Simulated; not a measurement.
Consider AgO (F-43m), space group F-43m.

```xyz
2
Lattice="0.0000 2.5235 2.5235 2.5235 0.0000 2.5235 2.5235 2.5235 0.0000" Properties=species:S:1:pos:R:3 pbc="T T T"
Ag    0.0000    0.0000    0.0000
O     1.2617    1.2617    1.2617
```

Level of theory: DFT PBE, scalar-relativistic, plane waves, norm-conserving pseudopotentials. Run with cutoff 1240 eV, 16×16×16 k-mesh, Methfessel-Paxton occupations, smearing width 0.15 eV. With no gap, or one that is small against the smearing, the frequencies hang on the k mesh and the smearing, most of all near Kohn anomalies. The phonon runs are without spin polarisation, although the cell has an odd electron count.

Patterns of degenerate modes are one choice out of their space.

Q: Predict the vibrational modes at Γ.

2 atoms give 6 modes, of which three are translations at zero and 3 are optical. In the optical mode the centre of mass rests, so O takes the share M(Ag)/(M(O) + M(Ag)) = 87 % of the kinetic energy. The highest mode in this list at Γ lies at 166.8 cm⁻¹.

Modes at Γ, with each element's share of the kinetic energy:

| mode | frequency (cm⁻¹) | symmetry | Ag % | O % |
| --- | --- | --- | --- | --- |
| 1 | 0.0 | acoustic | 87 | 13 |
| 2 | 0.0 | acoustic | 87 | 13 |
| 3 | 0.0 | acoustic | 87 | 13 |
| 4 | 166.8 | T2 | 13 | 87 |
| 5 | 166.8 | T2 | 13 | 87 |
| 6 | 166.8 | T2 | 13 | 87 |

Displacements in mode 4 (166.8 cm⁻¹), the largest set to 1:
```
Ag1  0.00 -0.15  0.00
O2   0.00  1.00 -0.02
```

Measured cost: 56 s on 4 threads of Arm Neoverse V2, shared host (DFPT phonons, PBE, AgO, 2 atoms, k-mesh 16×16×16, cutoff 1240 eV).

[Logs are printed without paths, hosts, clocks, repeated set-up lines and the standing remarks that a program may print on its own settings, such as how far it seeks lower states.]

[Hosts, paths, dates, database ids (printed as entryN), source tags and the programs' standing remarks are cut or masked in the printed files.]
